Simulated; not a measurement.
# V_Br (site 2) (+1) in a 72-atom cell of BaBr2 (Pnma)

How does the lattice of BaBr2 (Pnma) respond to V_Br (site 2) at charge +1, and which states lie at the filling edge? The model is a cell of 72 host atoms with 1 Br taken out.

Calculated with an electronic-structure code; plane-wave PAW DFT, PBEsol; relaxation and single points of a defect supercell at fixed charge in a uniform background.

## Step 1: Starting point

The cell holds 71 atoms: 24 Ba and 47 Br. Its edges and angles: a = 16.302 Å, b = 14.718 Å, c = 9.828 Å, α = 90.0°, β = 90.0°, γ = 90.0°. It derives from BaBr2 (space group Pnma). Nearest the centre at fractional (0.514, 0.417, 0.169): Ba49 at 3.34 Å, Ba2 at 3.36 Å, Ba14 at 3.36 Å, Ba40 at 3.71 Å, Ba52 at 3.71 Å, Br45 at 3.76 Å, Br56 at 3.76 Å, Br11 at 3.81 Å. The cell carries charge +1.

Structure file:

```xyz
71
Lattice="16.3018 0.0000 0.0000 0.0000 14.7176 0.0000 0.0000 0.0000 9.8277" Properties=species:S:1:pos:R:3 pbc="T T T"
Ba    2.0172    1.2265    8.6719
Ba    6.1337    3.6794    1.1558
Ba    6.0927    1.2265    6.0697
Ba    2.0582    3.6794    3.7580
Br    0.2272    1.2265    1.6626
Br    7.9237    3.6794    8.1651
Br    4.3027    1.2265    3.2512
Br    3.8482    3.6794    6.5765
Br    2.9101    3.6794    0.6902
Br    5.2408    1.2265    9.1375
Br    6.9855    3.6794    4.2237
Br    1.1654    1.2265    5.6041
Ba    2.0172    6.1323    8.6719
Ba    6.1337    8.5853    1.1558
Ba    6.0927    6.1323    6.0697
Ba    2.0582    8.5853    3.7580
Br    0.2272    6.1323    1.6626
Br    7.9237    8.5853    8.1651
Br    4.3027    6.1323    3.2512
Br    3.8482    8.5853    6.5765
Br    2.9101    8.5853    0.6902
Br    5.2408    6.1323    9.1375
Br    6.9855    8.5853    4.2237
Br    1.1654    6.1323    5.6041
Ba    2.0172   11.0382    8.6719
Ba    6.1337   13.4911    1.1558
Ba    6.0927   11.0382    6.0697
Ba    2.0582   13.4911    3.7580
Br    0.2272   11.0382    1.6626
Br    7.9237   13.4911    8.1651
Br    4.3027   11.0382    3.2512
Br    3.8482   13.4911    6.5765
Br    2.9101   13.4911    0.6902
Br    5.2408   11.0382    9.1375
Br    6.9855   13.4911    4.2237
Br    1.1654   11.0382    5.6041
Ba   10.1681    1.2265    8.6719
Ba   14.2845    3.6794    1.1558
Ba   14.2435    1.2265    6.0697
Ba   10.2091    3.6794    3.7580
Br    8.3781    1.2265    1.6626
Br   16.0745    3.6794    8.1651
Br   12.4535    1.2265    3.2512
Br   11.9991    3.6794    6.5765
Br   11.0609    3.6794    0.6902
Br   13.3917    1.2265    9.1375
Br   15.1364    3.6794    4.2237
Br    9.3163    1.2265    5.6041
Ba   10.1681    6.1323    8.6719
Ba   14.2845    8.5853    1.1558
Ba   14.2435    6.1323    6.0697
Ba   10.2091    8.5853    3.7580
Br   16.0745    8.5853    8.1651
Br   12.4535    6.1323    3.2512
Br   11.9991    8.5853    6.5765
Br   11.0609    8.5853    0.6902
Br   13.3917    6.1323    9.1375
Br   15.1364    8.5853    4.2237
Br    9.3163    6.1323    5.6041
Ba   10.1681   11.0382    8.6719
Ba   14.2845   13.4911    1.1558
Ba   14.2435   11.0382    6.0697
Ba   10.2091   13.4911    3.7580
Br    8.3781   11.0382    1.6626
Br   16.0745   13.4911    8.1651
Br   12.4535   11.0382    3.2512
Br   11.9991   13.4911    6.5765
Br   11.0609   13.4911    0.6902
Br   13.3917   11.0382    9.1375
Br   15.1364   13.4911    4.2237
Br    9.3163   11.0382    5.6041
```

The host's dielectric constants go in as inputs: (3.83, 3.85, 3.88) for the electrons alone, (11.30, 10.17, 11.19) with the ions, from a response run on this crystal (DFPT, PBEsol) at that run's own cell.

The cell's shortest repeat is 9.8 Å.

## Step 2: Relaxing the atoms, PBEsol

Random displacements of about 0.05 Å break the site symmetry at the start, so that the relaxation can reach a distorted minimum if there is one. Forces are taken at one point at (¼, ¼, ¼). The cell holds 1 electron fewer than the neutral one, with a uniform background that keeps it neutral on the whole.

The input, qp1.relax/input.yaml:

```yaml
crystal:
  lattice:
    - [8.1508802, 0.0, 0.0]
    - [0.0, 4.90586537, 0.0]
    - [0.0, 0.0, 9.8277446]
  atoms:
    - { symbol: Ba, position: [0.24748418, 0.25, 0.88239027] }
    - { symbol: Ba, position: [0.75251582, 0.75, 0.11760973] }
    - { symbol: Ba, position: [0.74748418, 0.25, 0.61760973] }
    - { symbol: Ba, position: [0.25251582, 0.75, 0.38239027] }
    - { symbol: Br, position: [0.02787749, 0.25, 0.16917777] }
    - { symbol: Br, position: [0.97212251, 0.75, 0.83082223] }
    - { symbol: Br, position: [0.52787749, 0.25, 0.33082223] }
    - { symbol: Br, position: [0.47212251, 0.75, 0.66917777] }
    - { symbol: Br, position: [0.35702433, 0.75, 0.07022943] }
    - { symbol: Br, position: [0.64297567, 0.25, 0.92977057] }
    - { symbol: Br, position: [0.85702433, 0.75, 0.42977057] }
    - { symbol: Br, position: [0.14297567, 0.25, 0.57022943] }
  supercell: [2, 3, 1]
  defects: [{ vacancy: 52 }]
total_charge: 1
basis:
  ecutwfc: 420
  xc_grid: 2
hamiltonian:
  xc: pbesol
  pseudopotentials: { kind: paw, paw: { folder: soft_1 }, xc_functional: pbe }
kpoints:
  mp_grid: { grid: [1, 1, 1], shift: [0.25, 0.25, 0.25] }
scf:
  occupations: { method: fixed }
  max_iter: 100
output:
  forces: true
  charged_corrections: { epsilon: [3.83, 3.85, 3.88], static_epsilon: [11.3, 10.17, 11.19] }
relax:
  f_tol: 0.02
  max_steps: 80
  random_displacement: { amplitude: 0.05, seed: 1334 }
checkpoint:
  write: "../qp1.relax.run"
  compress: false
  write_wavefunctions: true
  write_every: 100000
```

The run is started by

```console
> dft run input.yaml --threads 8 --pin off --max-ram 15073MiB --backend cpu --events-out ev --progress --plain --runs-dir out
```

Numbers of over 12 decimals in the logs are rounded to 6 here.

The log of the run:

```text
[... repeated set-up lines and file paths are left out, and long positions are rounded to six places ...]
Engine: dft, aarch64-unknown-linux-gnu
Pseudopotentials: kind: paw
Pseudopotential: Ba, paw, valence charge 10, recommended cutoff 420 eV (normal), soft_1/Ba.paw
Pseudopotential: Br, paw, valence charge 7, recommended cutoff 420 eV (normal), soft_1/Br.paw
Functional definition: PBEsol
  exchange = pbesol_x
  correlation = pbesol_c
Crystal: 71 atoms, lattice volume = 2357.899 Å³
Basis set: ecut = 420 eV, 46151 PW (Γ), exchange–correlation on 240×200×144 points (8 copies of the dense FFT grid, shifted against one another)
Bands: 355, of which v1, the nominal top of the filled ones, is band 284 counted from 1 (283 counted from 0)
Symmetry: 1 space group operations
k-points: 1
Non-local potential: Ba, projectors of the file, l = 0: 3, l = 1: 2, l = 2: 2, l = 3: 2
Non-local potential: Br, projectors of the file, l = 0: 2, l = 1: 2, l = 2: 2
PAW form: soft (Blöchl's): semilocal exchange-correlation on the pseudo side does not see the compensation charge
PAW frozen core: Ba, regenerated for the run's functional, and the local potential with it (the file was generated under x = pbe(κ = 0.804, μ = 0.219515), c = pbe(β = 0.066725))
PAW frozen core: Br, regenerated for the run's functional, and the local potential with it (the file was generated under x = pbe(κ = 0.804, μ = 0.219515), c = pbe(β = 0.066725))
PAW one-centre angular grid: Ba, 194 points (default); XC on 64 Gauss nodes
PAW one-centre angular grid: Br, 110 points (default); XC on 64 Gauss nodes
Initial density: superposition of atomic densities (chi_scale 0.1, normalization cell, long waves kept (reshape's long-wave potential 0.28 eV rms))
Initial wavefunctions: pseudopotential atomic-orbital guess
Functional: x = pbesol(κ = 0.804, μ = 0.123457), c = pbesol(β = 0.046)
SCF iter   1: F=—  HF=-269515.808435 eV  |F-HF|=—  |Δ(HF+E_count)|=         —  Δρ=3.47e-2  dr2=7.65e1  ethr=3.10e-3  ⟨swp⟩=6.0  Hψ=1062  notcnv=0  defer=69
preconditioner: auto → Resta (q_TF=auto, 2.152 Å⁻¹)  ε∞=3.5  [insulator: Δε(μ)=1.822 eV  Ē_g=11.123 eV  n_scr=402 (ndim 8)  ℏωp=17.4 eV  f_vac=0.001  ε∞_Penn≈3.5]
SCF iter   2: F=—  HF=-269491.281006 eV  |F-HF|=—  |Δ(HF+E_count)|=    2.45e1  Δρ=1.32e-2  dr2=1.21e1  ethr=3.10e-3  ⟨swp⟩=4.0  Hψ=602  notcnv=0  defer=68
SCF iter   3: F=—  HF=-269486.522338 eV  |F-HF|=—  |Δ(HF+E_count)|=    4.76e0  Δρ=4.56e-3  dr2=1.09e0  ethr=2.13e-3  ⟨swp⟩=3.0  Hψ=508  notcnv=0  defer=68
SCF iter   4: F=—  HF=-269486.315596 eV  |F-HF|=—  |Δ(HF+E_count)|=   2.07e-1  Δρ=9.63e-4  dr2=4.21e-2  ethr=1.92e-4  ⟨swp⟩=3.0  Hψ=504  notcnv=0  defer=69
SCF iter   5: F=—  HF=-269486.338469 eV  |F-HF|=—  |Δ(HF+E_count)|=   2.29e-2  Δρ=2.82e-4  dr2=5.00e-3  ethr=7.41e-6  ⟨swp⟩=4.0  Hψ=604  notcnv=0  defer=69
SCF iter   6: F=—  HF=-269486.343844 eV  |F-HF|=—  |Δ(HF+E_count)|=   5.37e-3  Δρ=8.88e-5  dr2=6.42e-4  ethr=8.80e-7  ⟨swp⟩=4.0  Hψ=553  notcnv=0  defer=69
SCF iter   7: F=—  HF=-269486.345350 eV  |F-HF|=—  |Δ(HF+E_count)|=   1.51e-3  Δρ=2.85e-5  dr2=6.13e-5  ethr=1.13e-7  ⟨swp⟩=4.0  Hψ=572  notcnv=0  defer=69
SCF iter   8: F=—  HF=-269486.345608 eV  |F-HF|=—  |Δ(HF+E_count)|=   2.58e-4  Δρ=9.45e-6  dr2=4.57e-6  ethr=1.76e-9  ⟨swp⟩=5.0  Hψ=1270  notcnv=0
SCF iter   9: F=-269486.345624 eV  HF=-269486.345623 eV  |F-HF|=7.88e-7  |Δ(HF+E_count)|=   1.50e-5  Δρ=3.15e-6  dr2=4.17e-7  ethr=8.04e-10  ⟨swp⟩=2.0  Hψ=978  notcnv=0
SCF 1 converged in 9 iterations: F = -269486.345624 eV  dr2 = 4.17e-7
  greatest PAW one-centre occupation: 0.955 electrons in one spin orbital (limit 2), on the Ba atom at site 51 (counted from 0), in its partial waves of l = 0
relax step   1: F+E_penalty+E_count = -269486.34562393 eV  Δ(F+E_penalty+E_count) = +0.000e0 eV  max|allowed force component| = 8.106e-1 eV/Å  Δτ_max = 0.0000 Å  (9 SCF iters, dr2 threshold 1.00e-5 eV, accepted)
[... the SCF cycles and remarks between the steps are left out from here to the last step ...]
relax step   2: F+E_penalty+E_count = -269487.07651572 eV  Δ(F+E_penalty+E_count) = -7.309e-1 eV  max|allowed force component| = 2.257e-1 eV/Å  Δτ_max = 0.1949 Å  (6 SCF iters, dr2 threshold 4.11e-5 eV, accepted)
relax step   3: F+E_penalty+E_count = -269487.26473483 eV  Δ(F+E_penalty+E_count) = -1.882e-1 eV  max|allowed force component| = 2.162e-1 eV/Å  Δτ_max = 0.1512 Å  (6 SCF iters, dr2 threshold 3.18e-6 eV, accepted)
relax step   4: F+E_penalty+E_count = -269487.31718151 eV  Δ(F+E_penalty+E_count) = -5.245e-2 eV  max|allowed force component| = 2.386e-2 eV/Å  Δτ_max = 0.0801 Å  (5 SCF iters, dr2 threshold 3.63e-6 eV, accepted)
SCF iter   1: F=—  HF=-269487.320554 eV  |F-HF|=—  |Δ(HF+E_count)|=         —  Δρ=2.34e-4  dr2=3.38e-3  ethr=2.98e-6  ⟨swp⟩=7.0  Hψ=771  notcnv=0  defer=69
SCF iter   2: F=—  HF=-269487.319705 eV  |F-HF|=—  |Δ(HF+E_count)|=   8.50e-4  Δρ=1.05e-4  dr2=5.43e-4  ethr=5.95e-7  ⟨swp⟩=3.0  Hψ=592  notcnv=0  defer=69
SCF iter   3: F=—  HF=-269487.319561 eV  |F-HF|=—  |Δ(HF+E_count)|=   1.44e-4  Δρ=2.52e-5  dr2=1.73e-5  ethr=9.55e-8  ⟨swp⟩=2.0  Hψ=503  notcnv=0  defer=69
SCF iter   4: F=—  HF=-269487.318859 eV  |F-HF|=—  |Δ(HF+E_count)|=   7.02e-4  Δρ=3.79e-6  dr2=5.59e-7  ethr=3.04e-9  ⟨swp⟩=3.0  Hψ=623  notcnv=0  defer=67
SCF iter   5: F=-269487.318859 eV  HF=-269487.318859 eV  |F-HF|=5.86e-8  |Δ(HF+E_count)|=   3.53e-7  Δρ=1.06e-6  dr2=5.21e-8  ethr=1.76e-11  ⟨swp⟩=4.0  Hψ=1145  notcnv=0
SCF 5 converged in 5 iterations: F = -269487.318859 eV  dr2 = 5.21e-8
relax step   5: F+E_penalty+E_count = -269487.31885894 eV  Δ(F+E_penalty+E_count) = -1.677e-3 eV  max|allowed force component| = 6.836e-3 eV/Å  Δτ_max = 0.0128 Å  (5 SCF iters, accepted)
NSCF: frozen V_eff on 1 k-points
the band table was solved once a step of the walk had ended and its energy, with any forces and stress, was formed, with the checks that follow a solve (1721 applications of the Hamiltonian). They found nothing against the state; [...]
SCF converged after 5 iterations
Free energy (F): -269487.318859 eV
Harris-Foulkes:  -269487.318859 eV  (|F-HF|=5.86e-8)
Internal energy: -269487.318859 eV  (E = F + TS)
E sigma→0 (E₀):  -269487.318859 eV
Fermi energy:    4.302296 eV
--- Per-component energies (eV) ---
  E_band       = -1887.694951
  E_kinetic    = 10031.225786
  E_local      = -16251.257406  (includes V_loc(G=0)·N_el)
  E_nonlocal   = 4700.226527
  E_hartree    = 4571.385104
  E_xc         = -13901.348157
  E_vxc        = -8231.601010  (∫ρ·V_xc dr)
  E_paw        = -229284.143229  (= ΣΔE_a)
  E_vpaw       = -1279.062247  (= ΣTr[D̂ρ^β])
  E_aug_tail   = -0.000116  (compensation charges beyond the density's cutoff)
  E_ewald      = -29361.378600
  E_core_change = 7.971233  (= ΣΔE_core)
  E_smearing   = -0.000000  (= −TS)
  E_closure    = -0.000000  (closes the sum)
  E_deformation_potential = 12.658278  (in the stress; not in F)
  Σ components = -269487.318859   (vs F -269487.318859, Δ=0.00e0)
--- Forces (eV/Å), atoms counted from 1 ---
  atom   1  Ba    -0.00195587     0.00090483    -0.00069198
  atom   2  Ba    -0.00458649     0.00218514    -0.00088764
  [... 8 atoms left out ...]
  atom  11  Br     0.00013487    -0.00106193    -0.00097693
  [... 2 atoms left out ...]
  atom  14  Ba    -0.00362010    -0.00175127    -0.00019597
  [... 7 atoms left out ...]
  atom  22  Br     0.00230748    -0.00011842    -0.00015900
  atom  23  Br    -0.00018314    -0.00027769    -0.00202779
  [... 16 atoms left out ...]
  atom  40  Ba     0.00194357     0.00093476    -0.00053497
  [... 4 atoms left out ...]
  atom  45  Br    -0.00244445     0.00111790     0.00014129
  [... 3 atoms left out ...]
  atom  49  Ba     0.00683770     0.00047804    -0.00187639
  [... 2 atoms left out ...]
  atom  52  Ba     0.00086763    -0.00164780    -0.00093454
  [... 3 atoms left out ...]
  atom  56  Br    -0.00177941    -0.00102378    -0.00038017
  [... 15 atoms left out ...]
  max |Σ_I F_I| component: 1.33e-4 eV/Å
--- Charged-cell corrections in eV (Makov–Payne, q = +1.000 e, ε = [11.300, 10.170, 11.190]) ---
  F (periodic)     = -269487.318859  (uncorrected; the corrections below are reported, never added to it)
  E_corr1          = +0.129726  (monopole, q²α_M/2ε̄L, of the cell on which ε is isotropic)
  F Makov-Payne    = -269487.189133  (F + E_corr1; no measured alignment; for a localised charge, not one spread in a band: unchecked)
  no potential alignment in this run, which stands beside a crystal: run the host's input off dft write-host-input, and read the two finished runs by dft place-levels (neither reads a slab, a wire or a sheet, whose cell leaves a vacuum)
--- Band table (eV) ---
  k-point 0: bands = ["-21.4450", "-21.4430", "-21.4101", "-21.3640", [... 347 left out ...] "10.5874", "10.6101", "10.6284", "10.6554"]
--- Relaxed structure (5 steps of the walk, 5 accepted, 0 SCFs on fresh bases) ---
  F+E_penalty+E_count = -269487.31885894 eV   max|allowed force component| = 6.836e-3 eV/Å
  atoms:
    - { symbol: Ba, position: [0.121885, 0.081699, 0.880730] }
    - { symbol: Ba, position: [0.367227, 0.238295, 0.114507] }
    [... 8 atoms left out ...]
    - { symbol: Br, position: [0.435119, 0.256989, 0.416035] }
    [... 2 atoms left out ...]
    - { symbol: Ba, position: [0.367180, 0.595161, 0.114618] }
    [... 7 atoms left out ...]
    - { symbol: Br, position: [0.324717, 0.416760, 0.942433] }
    - { symbol: Br, position: [0.435158, 0.576612, 0.416137] }
    [... 16 atoms left out ...]
    - { symbol: Ba, position: [0.635262, 0.242708, 0.394561] }
    [... 4 atoms left out ...]
    - { symbol: Br, position: [0.668830, 0.262166, 0.077726] }
    [... 3 atoms left out ...]
    - { symbol: Ba, position: [0.635207, 0.416770, 0.854925] }
    [... 2 atoms left out ...]
    - { symbol: Ba, position: [0.635299, 0.590920, 0.394559] }
    [... 3 atoms left out ...]
    - { symbol: Br, position: [0.668825, 0.571397, 0.077706] }
    [... 15 atoms left out ...]
```

Elapsed: 2.2 min, on 8 threads of Arm Neoverse V1, shared host; peak memory 4.4 GiB.

The steps of the relaxation:

```csv
step,energy less that of the first step (eV),largest force component (eV/Å)
1,0.0000,0.8106
2,-0.7309,0.2257
3,-0.9191,0.2162
4,-0.9716,0.0239
5,-0.9732,0.0068
```

The atoms that moved most (Å, from the sites as typed, ahead of the random displacement, the mean shift of all atoms taken out):

```csv
atom,dx,dy,dz,length
Ba49,0.183,0.000,-0.270,0.326
Br45,-0.161,0.177,0.074,0.251
Br56,-0.161,-0.177,0.074,0.251
Ba2,-0.151,-0.174,-0.030,0.232
Ba14,-0.152,0.173,-0.029,0.231
Ba52,0.144,0.110,0.120,0.217
Ba40,0.143,-0.109,0.120,0.216
Br11,0.104,0.101,-0.135,0.198
```

The largest force component ends at 0.0068 eV/Å, within the tolerance of 0.02 eV/Å. The energy fell by 0.97 eV, counted from the randomly displaced start.

The atoms nearest to the centre after the run:

```csv
atom,distance (Å)
Br45,3.515
Br56,3.517
Ba2,3.592
Ba14,3.593
Br11,3.614
Br23,3.617
Ba49,3.667
Br22,3.805
```

(Continued in part 2 of 2.)

[Logs are printed without paths, hosts, clocks, repeated set-up lines and the standing remarks that a program may print on its own settings, such as how far it seeks lower states.]

[Hosts, paths, dates, database ids (printed as entryN), source tags and the programs' standing remarks are cut or masked in the printed files.]

[A defect's name tells the site on which it was built; relaxed atoms can leave that site.]

[For some hosts the program warned that the k-mesh of the response run may be too coarse for force constants and the static dielectric constant; such warnings are not shown here.]
